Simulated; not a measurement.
**V_C (site 1) in SiC (P6_3mc), charge 0**

Wanted: the geometry of V_C (site 1) at charge 0 in SiC (P6_3mc), and the states that it brings. We take a cell of 108 host atoms with 1 C taken out.

Program: an electronic-structure code. Level of theory: plane-wave PAW DFT, r2SCAN and PBEsol; relaxation and single points of a defect supercell. Results are calculated unless marked as measured.

## Step 1: Starting point

The cell holds 107 atoms: 54 Si and 53 C. Cell: a = 9.236 Å, b = 9.236 Å, c = 15.108 Å, α = 90.0°, β = 90.0°, γ = 120.0°. It derives from SiC (space group P6_3mc). Nearest the centre at fractional (0.556, 0.444, 0.542): Si88 at 1.89 Å, Si53 at 1.89 Å, Si100 at 1.89 Å, Si51 at 1.89 Å, C47 at 3.08 Å, C94 at 3.08 Å, C106 at 3.08 Å, C11 at 3.08 Å.

Screening for the image-charge correction: ε∞ = (7.09, 7.09, 7.35), ε0 = (10.43, 10.43, 10.95), computed on the host (DFPT, PBEsol, on the r2SCAN cell), and a cell off the functional's own equilibrium shifts the ionic part.

The cell's shortest repeat is 9.2 Å.

## Step 2: Geometry, r2SCAN

Each atom starts 0.05 Å or so off its site in a random direction: a symmetric start keeps its symmetry, and would miss off-centre moves and Jahn–Teller distortions. Forces are taken at one point at (¼, ¼, ¼).

Contents of q0.relax/input.yaml:

```yaml
crystal:
  lattice:
    - [3.07866498, 0.0, 0.0]
    - [-1.53933249, 2.66620208, 0.0]
    - [0.0, 0.0, 15.1078644]
  atoms:
    - { symbol: Si, position: [0.33333333, 0.66666667, 0.8329854] }
    - { symbol: Si, position: [0.66666667, 0.33333333, 0.3329854] }
    - { symbol: Si, position: [0.66666667, 0.33333333, 0.66650102] }
    - { symbol: Si, position: [0.33333333, 0.66666667, 0.16650102] }
    - { symbol: Si, position: [0.0, 0.0, 0.49972248] }
    - { symbol: Si, position: [0.0, 0.0, 0.99972248] }
    - { symbol: C, position: [0.0, 0.0, 0.87436694] }
    - { symbol: C, position: [0.0, 0.0, 0.37436694] }
    - { symbol: C, position: [0.33333333, 0.66666667, 0.70799668] }
    - { symbol: C, position: [0.66666667, 0.33333333, 0.20799668] }
    - { symbol: C, position: [0.66666667, 0.33333333, 0.54152848] }
    - { symbol: C, position: [0.33333333, 0.66666667, 0.04152848] }
  supercell: [3, 3, 1]
  defects: [{ vacancy: 58 }]
basis:
  ecutwfc: 500
  xc_grid: 2
hamiltonian:
  xc: r2scan
  pseudopotentials: { kind: paw, paw: { folder: soft_1 } }
kpoints:
  mp_grid: { grid: [1, 1, 1], shift: [0.25, 0.25, 0.25] }
scf:
  occupations: { method: fixed }
  max_iter: 60
output:
  forces: true
  charged_corrections:
    epsilon: [7.09, 7.09, 7.35]
    static_epsilon: [10.43, 10.43, 10.95]
relax:
  f_tol: 0.02
  max_steps: 80
  random_displacement: { amplitude: 0.05, seed: 7303 }
checkpoint:
  write: "../q0.relax.run"
  compress: false
  write_wavefunctions: true
  write_every: 100000
```

Run with:

```bash
$ dft run input.yaml --threads 4 --pin off --max-ram 15073MiB --backend cpu --events-out ev --progress --plain --runs-dir out
```

Numbers of over 12 decimals in the logs are rounded to 6 here.

Log:

```text
[... repeated set-up lines and file paths are left out, and long positions are rounded to six places ...]
Engine: dft, aarch64-unknown-linux-gnu
Pseudopotentials: kind: paw
Pseudopotential: Si, paw, valence charge 4, recommended cutoff 500 eV (meta_gga), soft_1/Si.paw
Pseudopotential: C, paw, valence charge 4, recommended cutoff 500 eV (meta_gga), soft_1/C.paw
Functional definition: r2SCAN
  parameter k0 = 0.174
  parameter k1 = 0.065
  parameter a1 = 4.9479
  exchange = r2scan_x(k0 = k0, k1 = k1, a1 = a1)
  correlation = r2scan_c
Crystal: 107 atoms, lattice volume = 1116.095 Å³
Basis set: ecut = 500 eV, 28399 PW (Γ), exchange–correlation on 144×144×240 points (8 copies of the dense FFT grid, shifted against one another)
Bands: 321, of which v1, the nominal top of the filled ones, is band 214 counted from 1 (213 counted from 0)
Symmetry: 1 space group operations
k-points: 1
Non-local potential: Si, projectors of the file, l = 0: 2, l = 1: 2, l = 2: 1
Non-local potential: C, projectors of the file, l = 0: 2, l = 1: 2, l = 2: 1
PAW form: soft (Blöchl's): semilocal exchange-correlation on the pseudo side does not see the compensation charge
PAW frozen core: Si, regenerated for the run's functional (the file was generated under x = pbe(κ = 0.804, μ = 0.219515), c = pbe(β = 0.066725))
PAW frozen core: C, regenerated for the run's functional (the file was generated under x = pbe(κ = 0.804, μ = 0.219515), c = pbe(β = 0.066725))
PAW one-centre angular grid: Si, 302 points (default); XC on 160 Gauss nodes
PAW one-centre angular grid: C, 302 points (default); XC on 219 of its mesh's 2255 points in the sphere
Initial density: superposition of atomic densities (chi_scale 0.1, normalization cell, long waves kept (reshape's long-wave potential 0.15 eV rms))
Initial wavefunctions: pseudopotential atomic-orbital guess
Functional: x = r2scan, c = r2scan; τ floored in thin density (d = 2e-4 eV/Å³)
SCF iter   1: F=—  HF=-47932.621771 eV  |F-HF|=—  |Δ(HF+E_count)|=         —  Δρ=1.31e-1  dr2=2.39e2  dr2_τ=2.71e1  ethr=3.10e-3  ⟨swp⟩=5.0  Hψ=1102  notcnv=0  defer=105
preconditioner: auto → Resta (q_TF=auto, 2.325 Å⁻¹)  ε∞=3.9  [insulator: Δε(μ)=0.241 eV  Ē_g=13.576 eV  n_scr=244 (ndim 8)  ℏωp=23.0 eV  f_vac=0.000  ε∞_Penn≈3.9]
SCF iter   2: F=—  HF=-47873.326995 eV  |F-HF|=—  |Δ(HF+E_count)|=    5.93e1  Δρ=4.81e-2  dr2=2.41e1  dr2_τ=2.75e0  ethr=3.10e-3  ⟨swp⟩=3.0  Hψ=669  notcnv=0  defer=105
SCF iter   3: F=—  HF=-47874.832004 eV  |F-HF|=—  |Δ(HF+E_count)|=    1.51e0  Δρ=1.87e-2  dr2=2.59e0  dr2_τ=8.33e-2  ethr=3.10e-3  ⟨swp⟩=3.0  Hψ=493  notcnv=0  defer=105
SCF iter   4: F=—  HF=-47875.375487 eV  |F-HF|=—  |Δ(HF+E_count)|=   5.43e-1  Δρ=4.21e-3  dr2=4.90e-1  dr2_τ=9.98e-3  ethr=6.05e-4  ⟨swp⟩=3.0  Hψ=437  notcnv=0  defer=105
SCF iter   5: F=—  HF=-47875.334066 eV  |F-HF|=—  |Δ(HF+E_count)|=   4.14e-2  Δρ=1.62e-3  dr2=5.23e-2  dr2_τ=1.54e-3  ethr=1.15e-4  ⟨swp⟩=4.0  Hψ=418  notcnv=0  defer=105
SCF iter   6: F=—  HF=-47875.332327 eV  |F-HF|=—  |Δ(HF+E_count)|=   1.74e-3  Δρ=4.82e-4  dr2=3.35e-3  dr2_τ=1.05e-4  ethr=1.22e-5  ⟨swp⟩=4.0  Hψ=386  notcnv=0  defer=105
SCF iter   7: F=—  HF=-47875.332378 eV  |F-HF|=—  |Δ(HF+E_count)|=   5.14e-5  Δρ=1.73e-4  dr2=5.15e-4  dr2_τ=1.40e-5  ethr=7.82e-7  ⟨swp⟩=3.0  Hψ=523  notcnv=0  defer=105
SCF iter   8: F=—  HF=-47875.332427 eV  |F-HF|=—  |Δ(HF+E_count)|=   4.85e-5  Δρ=5.23e-5  dr2=4.09e-5  dr2_τ=1.66e-6  ethr=1.20e-7  ⟨swp⟩=2.0  Hψ=326  notcnv=0  defer=105
SCF iter   9: F=-47875.332432 eV  HF=-47875.332433 eV  |F-HF|=1.34e-6  |Δ(HF+E_count)|=   6.27e-6  Δρ=1.75e-5  dr2=4.89e-6  dr2_τ=2.78e-7  ethr=2.34e-9  ⟨swp⟩=5.0  Hψ=1077  notcnv=0
SCF 1 converged in 9 iterations: F = -47875.332432 eV  dr2 = 4.89e-6
  greatest PAW one-centre occupation: 0.670 electrons in one spin orbital (limit 2), on the C atom at site 22 (counted from 0), in its partial waves of l = 0
relax step   1: F+E_penalty+E_count = -47875.33243165 eV  Δ(F+E_penalty+E_count) = +0.000e0 eV  max|allowed force component| = 2.227e0 eV/Å  Δτ_max = 0.0000 Å  (9 SCF iters, dr2 threshold 1.00e-5 eV, accepted)
[... the SCF cycles and remarks between the steps are left out from here to the last step ...]
relax step   2: F+E_penalty+E_count = -47878.34827040 eV  Δ(F+E_penalty+E_count) = -3.016e0 eV  max|allowed force component| = 1.366e0 eV/Å  Δτ_max = 0.1094 Å  (6 SCF iters, dr2 threshold 1.00e-4 eV, accepted)
relax step   3: F+E_penalty+E_count = -47879.45189679 eV  Δ(F+E_penalty+E_count) = -1.104e0 eV  max|allowed force component| = 4.738e-1 eV/Å  Δτ_max = 0.1475 Å  (6 SCF iters, dr2 threshold 1.00e-4 eV, accepted)
relax step   4: F+E_penalty+E_count = -47879.55790559 eV  Δ(F+E_penalty+E_count) = -1.060e-1 eV  max|allowed force component| = 1.566e-1 eV/Å  Δτ_max = 0.0471 Å  (5 SCF iters, dr2 threshold 2.70e-5 eV, accepted)
relax step   5: F+E_penalty+E_count = -47879.40590227 eV  Δ(F+E_penalty+E_count) = +1.520e-1 eV  max|allowed force component| = 9.203e-1 eV/Å  Δτ_max = 0.1286 Å  (6 SCF iters, dr2 threshold 2.68e-6 eV, rejected (line search))
relax step   6: F+E_penalty+E_count = -47879.57259952 eV  Δ(F+E_penalty+E_count) = -1.469e-2 eV  max|allowed force component| = 3.787e-2 eV/Å  Δτ_max = 0.0234 Å  (7 SCF iters, accepted)
SCF iter   1: F=—  HF=-47879.573502 eV  |F-HF|=—  |Δ(HF+E_count)|=         —  Δρ=2.53e-4  dr2=6.71e-4  dr2_τ=6.18e-4  ethr=1.38e-6  ⟨swp⟩=5.0  Hψ=614  notcnv=0  defer=105
SCF iter   2: F=—  HF=-47879.573522 eV  |F-HF|=—  |Δ(HF+E_count)|=   2.00e-5  Δρ=1.40e-4  dr2=1.78e-4  dr2_τ=1.92e-6  ethr=1.57e-7  ⟨swp⟩=3.0  Hψ=528  notcnv=0  defer=105
SCF iter   3: F=—  HF=-47879.573490 eV  |F-HF|=—  |Δ(HF+E_count)|=   3.19e-5  Δρ=2.64e-5  dr2=6.10e-6  dr2_τ=7.39e-7  ethr=4.17e-8  ⟨swp⟩=2.0  Hψ=384  notcnv=0  defer=101
SCF iter   4: F=—  HF=-47879.573060 eV  |F-HF|=—  |Δ(HF+E_count)|=   4.31e-4  Δρ=6.69e-6  dr2=3.63e-7  dr2_τ=1.84e-8  ethr=1.42e-9  ⟨swp⟩=2.0  Hψ=421  notcnv=0  defer=100
SCF iter   5: F=-47879.573060 eV  HF=-47879.573060 eV  |F-HF|=2.09e-8  |Δ(HF+E_count)|=   2.10e-7  Δρ=1.85e-6  dr2=4.66e-8  dr2_τ=5.85e-9  ethr=2.34e-11  ⟨swp⟩=5.0  Hψ=960  notcnv=0
SCF 7 converged in 5 iterations: F = -47879.573060 eV  dr2 = 4.66e-8
relax step   7: F+E_penalty+E_count = -47879.57305994 eV  Δ(F+E_penalty+E_count) = -4.604e-4 eV  max|allowed force component| = 1.569e-2 eV/Å  Δτ_max = 0.0050 Å  (5 SCF iters, accepted)
NSCF: frozen V_eff on 1 k-points
the band table was solved once a step of the walk had ended and its energy, with any forces and stress, was formed, with the checks that follow a solve (1665 applications of the Hamiltonian). They found nothing against the state; [...]
iter 1 solved again at ethr=1.09e-11 eV; its pass at ethr=3.10e-3 eV (dr2=4.67e-8 eV) is discarded
SCF iter   1: F=—  HF=-47879.573060 eV  |F-HF|=—  |Δ(HF+E_count)|=         —  Δρ=1.86e-6  dr2=4.66e-8  dr2_τ=5.85e-9  ethr=1.09e-11  ⟨swp⟩=1.0  Hψ=894  notcnv=0
SCF iter   2: F=-47879.573060 eV  HF=-47879.573060 eV  |F-HF|=3.30e-9  |Δ(HF+E_count)|=   2.94e-9  Δρ=7.11e-7  dr2=4.69e-9  dr2_τ=5.70e-10  ethr=1.09e-11  ⟨swp⟩=4.0  Hψ=746  notcnv=0
SCF 8 converged in 2 iterations: F = -47879.573060 eV  dr2 = 4.69e-9
NSCF: frozen V_eff on 1 k-points
the band table was solved once a step of the walk had ended and its energy, with any forces and stress, was formed, with the checks that follow a solve (1043 applications of the Hamiltonian). They found nothing against the state; [...]
SCF converged after 2 iterations
Free energy (F): -47879.573060 eV
Harris-Foulkes:  -47879.573060 eV  (|F-HF|=3.30e-9)
Internal energy: -47879.573060 eV  (E = F + TS)
E sigma→0 (E₀):  -47879.573060 eV
Fermi energy:    10.273503 eV
--- Per-component energies (eV) ---
  E_band       = 1334.816198
  E_kinetic    = 7107.626542
  E_local      = -5176.541251  (includes V_loc(G=0)·N_el)
  E_nonlocal   = 2356.162851
  E_hartree    = 1770.818876
  E_xc         = -5425.832608
  E_vxc        = -6290.856941  (∫ρ·V_xc dr)
  E_paw        = -33371.634878  (= ΣΔE_a)
  E_vpaw       = -495.710444  (= ΣTr[D̂ρ^β])
  E_aug_tail   = 0.000806  (compensation charges beyond the density's cutoff)
  E_vtau       = 292.497000  (kinetic-family band-sum trace: ∫τ·v_τ [+ j·A + Jᵃ·Aᵃ] dr)
  E_ewald      = -15134.732995
  E_core_change = -5.440403  (= ΣΔE_core)
  E_smearing   = -0.000000  (= −TS)
  E_closure    = 0.000000  (closes the sum)
  Σ components = -47879.573060   (vs F -47879.573060, Δ=0.00e0)
--- Forces (eV/Å), atoms counted from 1 ---
  atom   1  Si    -0.00181370     0.00028999    -0.00523385
  atom   2  Si    -0.00029912     0.00135237     0.00434461
  [... 8 atoms left out ...]
  atom  11  C     -0.00046518    -0.00026307     0.00123276
  [... 11 atoms left out ...]
  atom  23  C      0.00545404    -0.00159827     0.00190497
  [... 23 atoms left out ...]
  atom  47  C      0.00431376    -0.00751866    -0.00574531
  [... 3 atoms left out ...]
  atom  51  Si     0.00460165     0.01262048     0.00180889
  [... 1 atom left out ...]
  atom  53  Si     0.00841555    -0.00625509    -0.00660863
  [... 16 atoms left out ...]
  atom  70  C      0.00635324    -0.00635758    -0.00263619
  [... 17 atoms left out ...]
  atom  88  Si    -0.01570225    -0.00472345    -0.00042314
  [... 5 atoms left out ...]
  atom  94  C      0.00258982     0.00407411    -0.00081001
  [... 5 atoms left out ...]
  atom 100  Si    -0.00580583     0.00896118     0.01301890
  [... 5 atoms left out ...]
  atom 106  C      0.00294068    -0.00305504     0.00133604
  [... 1 atom left out ...]
  max |Σ_I F_I| component: 3.30e-2 eV/Å
--- Band table (eV) ---
  k-point 0: bands = ["-6.4787", "-6.2142", "-6.0083", "-5.9550", [... 313 left out ...] "17.9891", "18.0125", "18.0348", "18.0541"]
--- Relaxed structure (7 steps of the walk, 6 accepted, 0 SCFs on fresh bases) ---
  F+E_penalty+E_count = -47879.57305994 eV   max|allowed force component| = 1.569e-2 eV/Å
  atoms:
    - { symbol: Si, position: [0.108720, 0.220728, 0.833002] }
    - { symbol: Si, position: [0.227198, 0.116360, 0.335410] }
    [... 8 atoms left out ...]
    - { symbol: C, position: [0.217760, 0.107129, 0.543279] }
    [... 11 atoms left out ...]
    - { symbol: C, position: [0.219588, 0.446524, 0.543132] }
    [... 23 atoms left out ...]
    - { symbol: C, position: [0.558341, 0.123840, 0.540914] }
    [... 3 atoms left out ...]
    - { symbol: Si, position: [0.525805, 0.427851, 0.661151] }
    [... 1 atom left out ...]
    - { symbol: Si, position: [0.335004, 0.334018, 0.514817] }
    [... 16 atoms left out ...]
    - { symbol: C, position: [0.558715, 0.771173, 0.540736] }
    [... 17 atoms left out ...]
    - { symbol: Si, position: [0.679767, 0.356198, 0.495209] }
    [... 5 atoms left out ...]
    - { symbol: C, position: [0.895244, 0.449732, 0.540705] }
    [... 5 atoms left out ...]
    - { symbol: Si, position: [0.680823, 0.661429, 0.494181] }
    [... 5 atoms left out ...]
    - { symbol: C, position: [0.896157, 0.782268, 0.540104] }
    [... 1 atom left out ...]
```

The job ended after 2.9 min (4 threads of Arm Neoverse V2, shared host; peak memory 2.9 GiB).

Relaxation path:

| step | energy less that of the first step (eV) | largest force component (eV/Å) |
| --- | --- | --- |
| 1 | 0.0000 | 2.2266 |
| 2 | -3.0158 | 1.3660 |
| 3 | -4.1195 | 0.4738 |
| 4 | -4.2255 | 0.1566 |
| 5 | -4.0735 | 0.9203 |
| 6 | -4.2402 | 0.0379 |
| 7 | -4.2406 | 0.0157 |

Relaxation step 5 was tried and not accepted.

The atoms that moved most (Å, from the sites as typed, ahead of the random displacement, the mean shift of all atoms taken out):

| atom | dx | dy | dz | length |
| --- | --- | --- | --- | --- |
| Si51 | -0.195 | -0.137 | -0.077 | 0.250 |
| Si53 | 0.016 | 0.002 | 0.232 | 0.233 |
| Si88 | 0.019 | 0.179 | -0.064 | 0.191 |
| Si100 | 0.158 | -0.046 | -0.080 | 0.183 |
| C92 | -0.103 | -0.066 | -0.100 | 0.158 |
| C56 | 0.061 | 0.044 | 0.117 | 0.139 |
| C47 | -0.030 | 0.098 | -0.005 | 0.102 |
| C70 | 0.063 | -0.057 | -0.008 | 0.085 |

The largest force component ends at 0.0157 eV/Å, within the tolerance of 0.02 eV/Å. The energy fell by 4.24 eV, counted from the randomly displaced start.

Neighbours of the ideal centre at the end:

| atom | distance (Å) |
| --- | --- |
| Si53 | 1.810 |
| Si51 | 1.823 |
| Si88 | 1.845 |
| Si100 | 1.884 |
| C92 | 2.924 |
| C56 | 2.953 |
| C47 | 2.974 |
| C70 | 3.003 |

[end of part 1 of 2]

[Logs are printed without paths, hosts, clocks, repeated set-up lines and the standing remarks that a program may print on its own settings, such as how far it seeks lower states.]

[Hosts, paths, dates, database ids (printed as entryN), source tags and the programs' standing remarks are cut or masked in the printed files.]

[A defect's name tells the site on which it was built; relaxed atoms can leave that site.]

[For some hosts the program warned that the k-mesh of the response run may be too coarse for force constants and the static dielectric constant; such warnings are not shown here.]
